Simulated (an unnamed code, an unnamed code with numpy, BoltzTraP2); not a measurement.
# GeI2: Seebeck coefficient, 900 K against p-type doping, fitted and tested on a withheld row

The database entry behind the starting cell has ideal inner coordinates that were not refined, so it need not match the best structure at ambient conditions.

System: GeI2, 1 Ge and 2 I in the cell, space group P-3m1. Cell as run: a = 4.195, b = 4.195, c = 6.908 Å, angles 90.0, 90.0, 120.0°, 3 atoms. From the study “Band extrema and thermoelectric coefficients of GeI2”.

Method: DFT PBEsol, scalar-relativistic, plane waves, PAW (unnamed code). Settings shared by all rows: cutoff 420 eV. Semilocal functionals usually give gaps that are too small, and light masses that are too light along with them. Spin–orbit coupling is left out, which can shift and split bands of the heavier elements. If the crystal is layered, the relaxed spacing and all that follows from it lack the dispersion forces that bind the layers.

Boltzmann transport in rigid bands with a constant relaxation time, without phonon drag. Mean of the diagonal.

The table, with one value held back:

```csv
p-type doping (cm⁻³),"Seebeck coefficient, 900 K (μV/K)"
1.000e17,987.2
1.000e18,790.5
3.000e18,?
1.000e19,592.2
3.000e19,497.6
1.000e20,394.1
3.000e20,300.3
1.000e21,199.4
```

What Seebeck coefficient, 900 K should the row at p-type doping = 3.000e18 cm⁻³ hold? Fit a suitable law to the other rows.

**Law.** For a non-degenerate semiconductor the Seebeck coefficient moves by (k/e) ln 10 = 198 μV/K for each decade of carriers, a straight line in log10 n. Only rows with |S| over 200 μV/K (a picked bound, near the onset of degeneracy) and past any maximum of |S| are used. In symbols, S = c0 + c1 log10 n, with Seebeck coefficient, 900 K in μV/K.

**Fit.** Least squares on 6 rows: the means are 18.9923 for log10 n and 593.65 for the value; the sums about the means are Sxx = 8.40871 and Sxy = -1662.59. So c1 = Sxy/Sxx = -197.723 and c0 = 593.65 − c1 × 18.9923 = 4348.87.

```csv
p-type doping (cm⁻³),log10 n,computed,fit,computed − fit
1.000e17,17,987.2,987.58,-0.38
1.000e18,18,790.5,789.86,0.64
1.000e19,19,592.2,592.13,0.07
3.000e19,19.477,497.6,497.82,-0.22
1.000e20,20,394.1,394.41,-0.31
3.000e20,20.477,300.3,300.10,0.20
```

The slope is -198 μV/K a decade, 100 % of the non-degenerate 198.

**Prediction.** At p-type doping = 3.000e18 cm⁻³, log10 n = 18.477, so the law predicts 695.54 μV/K. The computed value is 695.9 μV/K, 0.36 above the prediction (0.1 % of it). The row lies between fitted rows, so this is an interpolation. The miss is about equal to the rms residual of the fit, 0.35.

Measured cost of this study's runs, whether or not they are used above (unnamed code, PBEsol, GeI2, 3 atoms, cutoff 420 eV), all on 2 threads of Arm Neoverse V2, shared host:

| run | k-mesh | dense mesh | runs | wall time |
| --- | --- | --- | --- | --- |
| SCF | 6×6×4 | – | 1 | 2.2 s |
| cell relaxation | 9×9×4 | – | 2 | 18 to 19 s each |
| SCF, dense-mesh levels and bands, from a saved state | 9×9×4 | 18×18×8 | 1 | 21 s |
| SCF and states at listed k-points, from a saved state | 9×9×4 | – | 3 | 4.5 to 16 s each |

[Launcher and loader lines and one remark on files are left out of these logs.]

[Logs are printed without paths, hosts, clocks, repeated set-up lines and the standing remarks that a program may print on its own settings, such as how far it seeks lower states.]

[Hosts, paths, dates, database ids (printed as entryN), source tags and the programs' standing remarks are cut or masked in the printed files.]
